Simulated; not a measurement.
# Gd2CCl: parallel and opposed starts, part 2 of 2

A self-consistent run ends on one state, which hangs on the start. Several orders of Gd2CCl are therefore started and their energies compared.

Plane-wave spin-polarised DFT; first run at PBEsol with U = 6 eV on Gd f; each input names its own settings.

So far, largest site moment (μB): step 2 (order 1, typed as ferro ++) 6.99; step 3 (start 2: antiferro q=(1/2,1/2,1/2) +−−+) 6.96; step 4 (run 3 (antiferro q=(0,0,1/2) +−+−)) 6.97; step 5 (run 4 (antiferro q=(1/2,1/2,1/2) +−+−)) 6.99.

In doubt: couplings from runs with rigid moments are approximate, which bears on exchange couplings and what follows from them.

### Step 6. Order 5, typed as antiferro +−

Level of this step: PBEsol with U = 6 eV on Gd f; plane-wave spin-polarised DFT, collinear, default PAW files, self-consistent single point.

input.yaml reads:

```yaml
crystal:
  lattice:
    - [1.8485340378, 1.0672516243, 6.8577207822]
    - [-1.8485340378, 1.0672516243, 6.8577207822]
    - [0.0, -2.1345032486, 6.8577207822]
  atoms:
    - { symbol: Gd, position: [0.77051407, 0.77051407, 0.77051407], spin: 7.0 }
    - { symbol: Gd, position: [0.22948593, 0.22948593, 0.22948593], spin: -7.0 }
    - { symbol: C, position: [0.5, 0.5, 0.5] }
    - { symbol: Cl, position: [0.0, 0.0, 0.0] }
magnetization:
  spin_polarized: true
kpoints:
  mp_grid: { grid: [12, 12, 12] }
hamiltonian:
  xc: pbesol
  hubbard: { sites: [{ species: Gd, l: f, u_eff: 6.0 }] }
scf:
  occupations: { method: fermi_dirac, width: 0.1 }
  lower_state_search: "off"
checkpoint:
  write: ground.run
  compress: false
  write_wavefunctions: false
  write_every: 100000
```

Launch:

```sh
> dft run input.yaml --threads 2 --pin off --max-ram 5120MiB --backend cpu --events-out ev --progress --plain --runs-dir out
```

Numbers of over 12 decimals in the logs are rounded to 6 here.

The log of the run:

```text
[...]
Crystal: 4 atoms, lattice volume = 81.176 Å³
Basis set: ecut = 420 eV, 1571 PW (Γ), FFT grids on a1−a3, a2−a3, a3
Bands: 37, of which v1, the nominal top of the filled ones, is band 24 counted from 1 (23 counted from 0)
Symmetry: 6 space group operations
[...]
k-points: 189 of 1728 (time reversal used)
[...]
Per-site moments (μB) at R_I (Å): [(6.960917, 1.029299), (-6.960917, 1.029299), (-3.1274390825783916e-9, 1.029299), (2.5250876656225087e-9, 1.245764)]
Free energy (F): -19767.628507 eV
[...]
Internal energy: -19767.581481 eV  (E = F + TS)
E sigma→0 (E₀):  -19767.604994 eV
Entropy (-TS):   -0.047026 eV (-11.756 meV/atom)
Fermi energy:    13.136191 eV
[...]
Occupation matrices written to <dir>
[key lines of the parts left out:]
SCF converged after 16 iterations
Magnetization: 0.0000 μB (23.5000 up, 23.5000 down)
```

Elapsed: 81 s, on 2 threads of Arm Neoverse V2, shared host; peak memory 1.2 GiB.

The run ends antiferromagnetic, with moments up to 6.96 μB, 6.85 meV an atom above the first run in free energy.

### Step 7. Order 6, typed as antiferro q=(0,1/2,1/2) +−+−

This order needs a doubled cell of 8 atoms.

input.yaml, the sections that differ from step 6:

```yaml
crystal:
  lattice:
    - [1.8485340378, 1.0672516243, 6.8577207822]
    - [-3.6970680756, 2.1345032486, 13.7154415644]
    - [-1.8485340378, -1.0672516243, 13.7154415644]
  atoms:
    - { symbol: Gd, position: [0.77051407, 0.0, 0.77051407], spin: 7.0 }
    - { symbol: Gd, position: [0.77051407, 0.5, 0.77051407], spin: -7.0 }
    - { symbol: Gd, position: [0.22948593, 0.0, 0.22948593], spin: 7.0 }
    - { symbol: Gd, position: [0.22948593, 0.5, 0.22948593], spin: -7.0 }
    - { symbol: C, position: [0.5, 0.0, 0.5] }
    - { symbol: C, position: [0.5, 0.5, 0.5] }
    - { symbol: Cl, position: [0.0, 0.0, 0.0] }
    - { symbol: Cl, position: [0.0, 0.5, 0.0] }
kpoints:
  mp_grid: { grid: [12, 6, 12] }
# magnetization, hamiltonian, scf, checkpoint: as in step 6
```

The log of the run:

```text
[...]
Crystal: 8 atoms, lattice volume = 162.351 Å³
Basis set: ecut = 420 eV, 3175 PW (Γ)
Bands: 74, of which v1, the nominal top of the filled ones, is band 47 counted from 1 (46 counted from 0)
Symmetry: 4 space group operations
[...]
k-points: 260 of 864
[...]
Starting moments: Σ|m| = 28 μB on 4 of 8 sites
[...]
Per-site moments (μB) at R_I (Å): [(6.971043, 1.029299), (-6.971043, 1.029299), (6.971043, 1.029299), (-6.971043, 1.029299), (0.052966, 1.029299), (-0.052966, 1.029299), (0.00177319, 1.245764), (-0.00177319, 1.245764)]
Free energy (F): -39535.280263 eV
[...]
Internal energy: -39535.195327 eV  (E = F + TS)
E sigma→0 (E₀):  -39535.237795 eV
Entropy (-TS):   -0.084936 eV (-10.617 meV/atom)
Fermi energy:    13.124726 eV
[...]
Occupation matrices written to <dir>
[key lines of the parts left out:]
SCF converged after 18 iterations
Magnetization: 0.0000 μB (47.0000 up, 47.0000 down)
```

It took 2.8 min on 2 threads; peak memory 4.1 GiB.

The run ends antiferromagnetic, with moments up to 6.97 μB, 3.94 meV an atom above the first run in free energy.

### Step 8. Energies of the orders

Lowest of the starts tried; no proof of the ground state. Ranking, by row:

| typed order | final state | order kept | energy over the lowest (meV an atom) | energy (meV a magnetic atom) | largest moment (μB) | net moment (μB a cell) | atoms |
| --- | --- | --- | --- | --- | --- | --- | --- |
| ferro ++ | ferromagnetic | yes | 0 | 0 | 6.989 | 14.45 | 4 |
| antiferro q=(1/2,1/2,1/2) +-+- | antiferromagnetic | yes | 0.19 | 0.38 | 6.987 | 0 | 8 |
| antiferro q=(0,0,1/2) +-+- | antiferromagnetic | yes | 3.524 | 7.049 | 6.972 | 0 | 8 |
| antiferro q=(0,1/2,1/2) +-+- | antiferromagnetic | yes | 3.941 | 7.882 | 6.971 | 0 | 8 |
| antiferro +- | antiferromagnetic | yes | 6.847 | 13.7 | 6.961 | 0 | 4 |
| antiferro q=(1/2,1/2,1/2) +--+ | antiferromagnetic | yes | 7.076 | 14.15 | 6.961 | 0 | 8 |

### Step 9. Do the couplings give these energies?

Couplings from a run on the lowest state (rigid moments), the nearest shells, then any above a tenth of the largest J:

| pair | distance (Å) | mean J (meV) | range within the shell (meV) |
| --- | --- | --- | --- |
| Gd–Gd | 3.35 | 2.55 | 0 |
| Gd–Gd | 3.70 | 0.437 | 0 |
| Gd–Gd | 4.78 | -0.0534 | 0 |
| Gd–Gd | 4.99 | 0.361 | 0 |
| Gd–Gd | 6.04 | -0.0506 | 0 |
| Gd–Gd | 6.21 | -0.329 | 0 |
| Gd–Gd | 6.40 | -0.285 | 0 |
| Gd–Gd | 7.08 | 0.0223 | 0 |

With E = −Σ J e·e over ordered pairs, summed pair by pair out to 11.73 Å, the orders cost (meV a magnetic atom):

| typed order | self-consistent | from the couplings |
| --- | --- | --- |
| ferro ++ | 0.0 | 0.0 |
| antiferro q=(1/2,1/2,1/2) +-+- | 0.4 | 0.6 |
| antiferro q=(0,0,1/2) +-+- | 7.0 | 8.6 |
| antiferro q=(0,1/2,1/2) +-+- | 7.9 | 9.2 |
| antiferro +- | 13.7 | 13.7 |
| antiferro q=(1/2,1/2,1/2) +--+ | 14.2 | 14.3 |

### Step 10. What came out

```
lowest state found                : ferromagnetic (typed ferro ++)
largest site moment in that state : 6.99 μB
net moment a cell in that state   : 14.4 μB
next state                        : antiferromagnetic, 0.380 meV a magnetic atom higher
```

Of the runs that finished, the ferromagnetic state from the start «ferro ++» lies lowest, with moments up to 6.99 μB, 0.38 meV a magnetic atom below the next, an antiferromagnetic state. The two lowest states lie so close that the mesh, the functional or spin–orbit coupling could swap them. The moments on Gd change by no more than 1 % between the orders, so they keep their size. The couplings rank the orders as the self-consistent runs do; the largest miss is 1.55 meV, on an order at 7.05 meV. These are free energies at a smearing of 0.1 eV; extrapolated to zero width the step to the next state is 0.148 meV a magnetic atom.

**Limits.** Only free energies at a smearing of 0.1 eV are compared; with states at the Fermi level the differences shift at zero width. Only 6 distinct collinear end states were compared; further patterns, canted and longer-period orders are not in the ranking. The cell is a computed entry of a database, at its computed volume; whether it is the phase that this substance takes at low temperature was not checked, so the results belong to this structure alone. The program's own search for lower states was off in the run that this rests on. The 4f shell is half filled, so it carries no orbital moment to first order.

[Logs and program files are shortened in this print: banners, set-up blocks, solver, clock and traceback lines can be left out without a mark of their own.]

[Logs are printed without paths, hosts, clocks, repeated set-up lines and the standing remarks that a program may print on its own settings, such as how far it seeks lower states.]

[Hosts, paths, dates, database ids (printed as entryN), source tags and the programs' standing remarks are cut or masked in the printed files.]

[Where a cell is said to come from a database of computed structures, the database is the Materials Project.]
